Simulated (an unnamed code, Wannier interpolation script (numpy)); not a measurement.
# AlIr: Hall response under strain

Aim: follow the Hall conductivities of AlIr as the cell is strained.

Calculated with the unnamed code; PBEsol, plane waves, spinors with spin–orbit coupling; Wannier interpolation.

This is a report of a sequence of runs, with most program output left out.

**1. The structure**

It takes space group Pm-3m (No. 221, cubic). The conventional cell has a = 2.995 Å, b = 2.995 Å, c = 2.995 Å, α = 90.00°, β = 90.00°, γ = 90.00°. Nearest to Al lie 8 Ir at 2.59 Å. Nearest to Ir lie 8 Al at 2.59 Å. Farther neighbours are not listed.

The cell is taken from the Materials Project. The cell comes from a database of computed structures and need not be a phase that has been made.

**2. SCF on spinors, the unnamed code**

Without spin–orbit coupling the spin Hall conductivity of a non-magnetic crystal vanishes, so the run uses two-component states. It also sets the energy scale for the windows of the Wannier step. A path through the zone is solved too, as a test for the model.

The input, input.yaml:

```yaml
crystal:
  lattice:
    - [2.99455485, 0.0, 0.0]
    - [0.0, 2.99455485, 0.0]
    - [0.0, 0.0, 2.99455485]
  atoms:
    - { symbol: Al, position: [0.0, 0.0, 0.0] }
    - { symbol: Ir, position: [0.5, 0.5, 0.5] }
kpoints:
  mp_grid: { grid: [7, 7, 7] }
  band_path:
    path:
      - [0.0, 0.0, 0.0]
      - [0.0, 0.5, 0.0]
      - [0.5, 0.5, 0.0]
      - [0.0, 0.0, 0.0]
      - [0.5, 0.5, 0.5]
      - [0.0, 0.5, 0.0]
    npoints: 15
scf:
  occupations: { method: fermi_dirac, width: 0.05 }
  n_extra_bands: 16
  max_iter: 120
hamiltonian:
  xc: pbesol
magnetization:
  noncollinear: true
  spin_orbit: true
output:
  write_bands: true
  eigenvalues: true
checkpoint:
  write: ck
```

The run is started by

```
dft run input.yaml --threads 2 --pin off --max-ram 5120MiB --backend cpu --events-out ev --progress --plain --runs-dir out
```

The job ended after 5.8 s (2 threads of Arm Neoverse V1, shared host; peak memory 0.38 GiB).

Read from the output:

```yaml
fermi_energy: 18.89 eV
```

The run, held to time reversal, converged; its Fermi energy lies at 18.89 eV on this program's zero.

**3. Overlaps and projections**

The dense sums are done on a tight-binding model made from this coarse mesh. The frozen window covers the Fermi energy, where the model has to be best; the outer window reaches high to give the trial orbitals states to project on.

Trial orbitals: Al 3s, Al 3p, Ir 6s, Ir 6p and Ir 5d (26 spinor functions). The windows are counted from the Fermi energy of the run before: outer to 44.0 eV above it, frozen to 3.0 eV.

input.yaml, the sections that differ from step 2:

```yaml
kpoints:
  mp_grid: { grid: [7, 7, 7] }
checkpoint:
  read: ck
output:
  wannier:
    kmesh: [5, 5, 5]
    projections:
      - { species: Al, l: s, shell: 3 }
      - { species: Al, l: p, shell: 3 }
      - { species: Ir, l: s, shell: 6 }
      - { species: Ir, l: p, shell: 6 }
      - { species: Ir, l: d, shell: 5 }
    seedname: w
    disentanglement: { window: [6.42, 62.93], frozen_window: [6.42, 21.89] }
# crystal, scf, hamiltonian, magnetization: as in step 2
```

Elapsed: 14 s, on 2 threads; peak memory 0.63 GiB.

The run wrote the overlaps, projections and energies for the next step.

**4. Sums over the zone**

The spin Berry curvature peaks sharply where spin–orbit coupling splits states near the Fermi energy, so the sum is repeated on finer meshes, and a temperature smooths the occupation step.

A script picks the subspace from the projections, lowers the spread by a short descent, and takes spin and orbital operators from the orthonormalised projections. Pairs of states closer than 0.02 eV are damped in the spin and orbital sums (the key broadening serves the optics alone). Meshes are rounded to multiples of the Wannier mesh, and the results are averaged over the point group, which imposes its zeros and equalities. The tops of the windows are set anew from the energies on the Wannier mesh. The key l_leaves_out drops the listed p shells from the orbital operator. 

The input, berry.in:

```
seed = w
model = projections
fermi_energy = 18.88501
temperature = 300
threads = 2
electrons = 12
meshes = 25 25 25  55 55 55  85 85 85
reduce_mesh = true
outer_window = 6.42 61.42
frozen_window = 6.42 21.89
subspace_iterations = 15
spread_steps = 150
start = atomic
l_leaves_out = 4  # p shells of the metals
broadening = 0.1
bands_file = bands.tsv
path = 0 0 0  0 0.5 0  0.5 0.5 0  0 0 0  0.5 0.5 0.5  0 0.5 0
check_window = 1.5
```

The run is started by

```
python berry.py berry.in
```

Elapsed: 40 s, on 2 threads; peak memory 0.38 GiB.

The model follows the run's bands within 1.5 eV of the Fermi energy to 49 meV r.m.s. and 258 meV at worst, inside the 50 and 400 meV that were set as limits.

On the meshes from coarse to fine the spin Hall component z:xy at 300 K reads 235, 236 and 237 (hbar/e) S/cm. The last step changes it by under 1 %, so at the Fermi energy the sum has settled for this model.

T = 300 K, mesh [85, 85, 85]. Table of spin Hall conductivity, z:xy = x:yz = y:zx by shift of the Fermi energy, zero at the neutral filling:

| shift of the Fermi energy (eV) | spin Hall conductivity, z:xy = x:yz = y:zx ((hbar/e) S/cm) |
| --- | --- |
| -1.50 | 153 |
| -1.35 | 125 |
| -1.20 | 106 |
| -1.05 | 92.4 |
| -0.95 | 87.2 |
| -0.80 | 86.4 |
| -0.65 | 97.9 |
| -0.50 | 130 |
| -0.35 | 221 |
| -0.20 | 313 |
| -0.05 | 259 |
| 0.00 | 237 |
| 0.05 | 216 |
| 0.20 | 158 |
| 0.35 | 120 |
| 0.50 | 86.5 |
| 0.65 | 70.2 |
| 0.80 | 83.9 |
| 0.95 | 84.3 |
| 1.05 | 75.5 |
| 1.20 | 56.1 |
| 1.35 | 29 |
| 1.50 | -26.9 |

**5. The state with spin–orbit coupling, the unnamed code**

The cell is changed (axial strain +0.080, counted from the unstrained cell), and the chain is run anew.

The cell differs from the one that the last finished run ended in (a 2.995 → 2.882 Å, b 2.995 → 2.882 Å, c 2.995 → 3.234 Å).

input.yaml, the sections that differ from step 3:

```yaml
crystal:
  lattice:
    - [2.88151175, 0.0, 0.0]
    - [0.0, 2.88151175, 0.0]
    - [0.0, 0.0, 3.23411924]
  atoms:
    - { symbol: Al, position: [0.0, 0.0, 0.0] }
    - { symbol: Ir, position: [0.5, 0.5, 0.5] }
kpoints:
  mp_grid: { grid: [7, 7, 7] }
  band_path:
    path:
      - [0.0, 0.0, 0.0]
      - [0.0, 0.5, 0.0]
      - [0.5, 0.5, 0.0]
      - [0.0, 0.0, 0.0]
      - [0.0, 0.0, 0.5]
      - [0.0, 0.5, 0.5]
    npoints: 15
output:
  write_bands: true
  eigenvalues: true
checkpoint:
  write: ck
# scf, hamiltonian, magnetization: as in step 3
```

The run is started by

```
dft run input.yaml --threads 2 --pin off --max-ram 5120MiB --backend cpu --events-out ev --progress --plain --runs-dir out
```

It took 6.9 s on 2 threads; peak memory 0.41 GiB; 13 s of CPU time.

Read from the output:

```
Fermi energy : 18.25 eV
```

The run, held to time reversal, converged; its Fermi energy lies at 18.25 eV on this program's zero.

**6. Overlaps and projections**

The Wannier step is made anew for this run.

Trial orbitals: Al 3s, Al 3p, Ir 6s, Ir 6p and Ir 5d (26 spinor functions). The windows are counted from the Fermi energy of the run before: outer to 44.0 eV above it, frozen to 3.0 eV.

input.yaml, the sections that differ from step 5:

```yaml
kpoints:
  mp_grid: { grid: [7, 7, 7] }
checkpoint:
  read: ck
output:
  wannier:
    kmesh: [5, 5, 4]
    projections:
      - { species: Al, l: s, shell: 3 }
      - { species: Al, l: p, shell: 3 }
      - { species: Ir, l: s, shell: 6 }
      - { species: Ir, l: p, shell: 6 }
      - { species: Ir, l: d, shell: 5 }
    seedname: w
    disentanglement:
      window: [6.41, 62.29]
      frozen_window: [6.41, 21.25]
      conv_tol: 1.0e-07
      mix: 0.5
    minimise: true
    conv_tol: 1.0e-05
    max_iter: 1500
    write_tb: true
# crystal, scf, hamiltonian, magnetization: as in step 5
```

Run time: 29 s. Hardware: 2 threads; peak memory 0.57 GiB.

This step gave:

| Property | Result |
| --- | --- |
| gauge-invariant spread | 20.59 Å² |
| total spread | 26.50 Å² |
| line searches of the spread | 91 |
| subspace iterations | 128 |
| mean miss of frozen states between mesh points | 0.01408 eV |

**7. Sums over the zone**

The script again builds its own model from the overlaps and sums it.

The input, berry.in:

```
seed = w
model = projections
fermi_energy = 18.24604
temperature = 300
threads = 2
electrons = 12
meshes = 25 25 20  50 50 40  75 75 60
reduce_mesh = true
outer_window = 6.41 61.42
frozen_window = 6.41 21.25
subspace_iterations = 15
spread_steps = 150
start = atomic
broadening = 0.05
bands_file = bands.tsv
path = 0 0 0  0 0.5 0  0.5 0.5 0  0 0 0  0 0 0.5  0 0.5 0.5
check_window = 1.5
```

The run is started by

```
python berry.py berry.in
```

Elapsed: 51 s, on 2 threads; peak memory 0.33 GiB; 90 s of CPU time.

Counting electrons on the dense mesh moves the Fermi energy by -34 meV from the typed one; the mesh and smearing of the self-consistent run and the miss of the model all enter. All sums of the script use the moved value.

The model follows the run's bands within 1.5 eV of the Fermi energy to 4.7 meV r.m.s. and 21 meV at worst, inside the 50 and 400 meV that were set as limits.

On the meshes from coarse to fine the spin Hall component z:xy at 300 K reads 129, 132 and 127 (hbar/e) S/cm. The last step changes it by about 4 %.

**8. SCF on spinors, the unnamed code**

The cell is changed (volume strain +0.030, counted from the unstrained cell), and the chain is run anew.

The cell differs from the one that the last finished run ended in (a 2.882 → 3.024 Å, b 2.882 → 3.024 Å, c 3.234 → 3.024 Å).

input.yaml, the sections that differ from step 6:

```yaml
crystal:
  lattice:
    - [3.02420584, 0.0, 0.0]
    - [0.0, 3.02420584, 0.0]
    - [0.0, 0.0, 3.02420584]
  atoms:
    - { symbol: Al, position: [0.0, 0.0, 0.0] }
    - { symbol: Ir, position: [0.5, 0.5, 0.5] }
kpoints:
  mp_grid: { grid: [7, 7, 7] }
  band_path:
    path:
      - [0.0, 0.0, 0.0]
      - [0.0, 0.5, 0.0]
      - [0.5, 0.5, 0.0]
      - [0.0, 0.0, 0.0]
      - [0.5, 0.5, 0.5]
      - [0.0, 0.5, 0.0]
    npoints: 15
output:
  write_bands: true
  eigenvalues: true
checkpoint:
  write: ck
# scf, hamiltonian, magnetization: as in step 6
```

The run is started by

```
dft run input.yaml --threads 2 --pin off --max-ram 5120MiB --backend cpu --events-out ev --progress --plain --runs-dir out
```

Wall time 5.9 s (2 threads); peak memory 0.37 GiB.

Read from the output:

```yaml
fermi_energy: 18.20 eV
```

The run, held to time reversal, converged; its Fermi energy lies at 18.20 eV on this program's zero.

**9. Wannier functions**

Trial orbitals: Al 3s, Al 3p, Ir 6s, Ir 6p and Ir 5d (26 spinor functions). The windows are counted from the Fermi energy of the run before: outer to 43.2 eV above it, frozen to 3.0 eV.

input.yaml, the sections that differ from step 8:

```yaml
kpoints:
  mp_grid: { grid: [7, 7, 7] }
checkpoint:
  read: ck
output:
  wannier:
    kmesh: [5, 5, 5]
    projections:
      - { species: Al, l: s, shell: 3 }
      - { species: Al, l: p, shell: 3 }
      - { species: Ir, l: s, shell: 6 }
      - { species: Ir, l: p, shell: 6 }
      - { species: Ir, l: d, shell: 5 }
    seedname: w
    disentanglement: { window: [6.02, 61.38], frozen_window: [6.02, 21.2] }
# crystal, scf, hamiltonian, magnetization: as in step 8
```

The job ended after 14 s (2 threads; peak memory 0.64 GiB).

The run wrote the overlaps, projections and energies for the next step.

**10. Sums over the zone**

The input, berry.in:

```
seed = w
model = projections
fermi_energy = 18.19597
temperature = 300
threads = 2
electrons = 12
meshes = 25 25 25  55 55 55  85 85 85
reduce_mesh = true
outer_window = 6.02 59.93
frozen_window = 6.02 21.20
subspace_iterations = 15
spread_steps = 150
start = atomic
broadening = 0.05
bands_file = bands.tsv
path = 0 0 0  0 0.5 0  0.5 0.5 0  0 0 0  0.5 0.5 0.5  0 0.5 0
check_window = 1.5
```

The run is started by

```
python berry.py berry.in
```

Run time: 39 s. Hardware: 2 threads; peak memory 0.38 GiB; 70 s of CPU time.

The model follows the run's bands within 1.5 eV of the Fermi energy to 42 meV r.m.s. and 260 meV at worst, inside the 50 and 400 meV that were set as limits.

On the meshes from coarse to fine the spin Hall component z:xy at 300 K reads 276, 278 and 279 (hbar/e) S/cm. The last step changes it by under 1 %, so at the Fermi energy the sum has settled for this model.

**11. The runs together**

| run | spin Hall conductivity ((hbar/e) S/cm) | miss along the path near the Fermi energy, r.m.s. (eV) | core-minutes |
| --- | --- | --- | --- |
| unstrained | 237 | 0.0494 | 2.0 |
| axial strain +0.080 | 127 | 0.00466 | 2.9 |
| volume strain +0.030 | 279 | 0.0420 | 2.0 |

The runs together, line z:xy. Table of spin Hall conductivity, z:xy by shift of the Fermi energy, zero at the neutral filling; values in (hbar/e) S/cm:

| shift of the Fermi energy (eV) | unstrained | axial strain +0.080 | volume strain +0.030 |
| --- | --- | --- | --- |
| -1.50 | 153 | 174 | 187 |
| -1.40 | 133 | 146 | 163 |
| -1.30 | 118 | 105 | 144 |
| -1.20 | 106 | 71.5 | 131 |
| -1.10 | 96 | 69.7 | 121 |
| -1.00 | 89.3 | 62.7 | 114 |
| -0.90 | 85.7 | 56 | 111 |
| -0.80 | 86.4 | 52.8 | 112 |
| -0.65 | 97.9 | 49.4 | 125 |
| -0.55 | 116 | 45.1 | 145 |
| -0.45 | 149 | 30 | 184 |
| -0.35 | 221 | 31.6 | 264 |
| -0.25 | 302 | 68.7 | 342 |
| -0.15 | 300 | 97.4 | 337 |
| -0.05 | 259 | 120 | 298 |
| 0.00 | 237 | 127 | 279 |
| 0.05 | 216 | 130 | 260 |
| 0.15 | 176 | 127 | 228 |
| 0.25 | 143 | 114 | 206 |
| 0.35 | 120 | 97.5 | 196 |
| 0.45 | 96.5 | 79.1 | 196 |
| 0.55 | 79.2 | 59.7 | 203 |
| 0.65 | 70.2 | 40.9 | 198 |
| 0.80 | 83.9 | 9.4 | 162 |
| 0.90 | 86.6 | -11.1 | 144 |
| 1.00 | 80.3 | -17.8 | 125 |
| 1.10 | 69.7 | -10.2 | 105 |
| 1.20 | 56.1 | -22.7 | 84.3 |
| 1.30 | 39.6 | -62.1 | 59.4 |
| 1.40 | 14.2 | -114 | 22.9 |
| 1.50 | -26.9 | -165 | -20.6 |

The three components z:xy, x:yz and y:zx, in (ħ/e) S/cm:

| run | z:xy | x:yz | y:zx |
| --- | --- | --- | --- |
| unstrained | 237 | 237 | 237 |
| axial strain +0.080 | 127 | 686 | 743 |
| volume strain +0.030 | 279 | 279 | 279 |

**12. What came out**

- spin Hall conductivity z:xy, unstrained: 237 (hbar/e) S/cm
- spin Hall conductivity z:xy, axial strain +0.080: 127 (hbar/e) S/cm
- spin Hall conductivity z:xy, volume strain +0.030: 279 (hbar/e) S/cm

**Reading.** The component that moves most, y:zx, spans 237 to 743 (ħ/e) S/cm over the 3 runs whose values stand, and z:xy spans 127 to 279. Atoms moved with the cell and were not relaxed. The key l_leaves_out is set in some of the runs alone, so the orbital Hall values in their logs rest on different operators. Some of the Wannier steps also ran the program's own minimisation, which adds to their cost and isn't used in the sums. Axial strain changes the main axis by the stated share at fixed volume. Only the intrinsic part is computed; wherever there are carriers, scattering adds side-jump and skew parts of either sign. The cell comes from a database of computed structures and need not be a phase that has been made.

[Logs and program files are shortened in this print: banners, set-up blocks, solver, clock and traceback lines can be left out without a mark of their own.]

[Logs are printed without paths, hosts, clocks, repeated set-up lines and the standing remarks that a program may print on its own settings, such as how far it seeks lower states.]

[Hosts, paths, dates, database ids (printed as entryN), source tags and the programs' standing remarks are cut or masked in the printed files.]

[Where a cell is said to come from a database of computed structures, the database is the Materials Project.]

[Lattice constants of own cells that a recipe calls measured were typed without a cited source.]
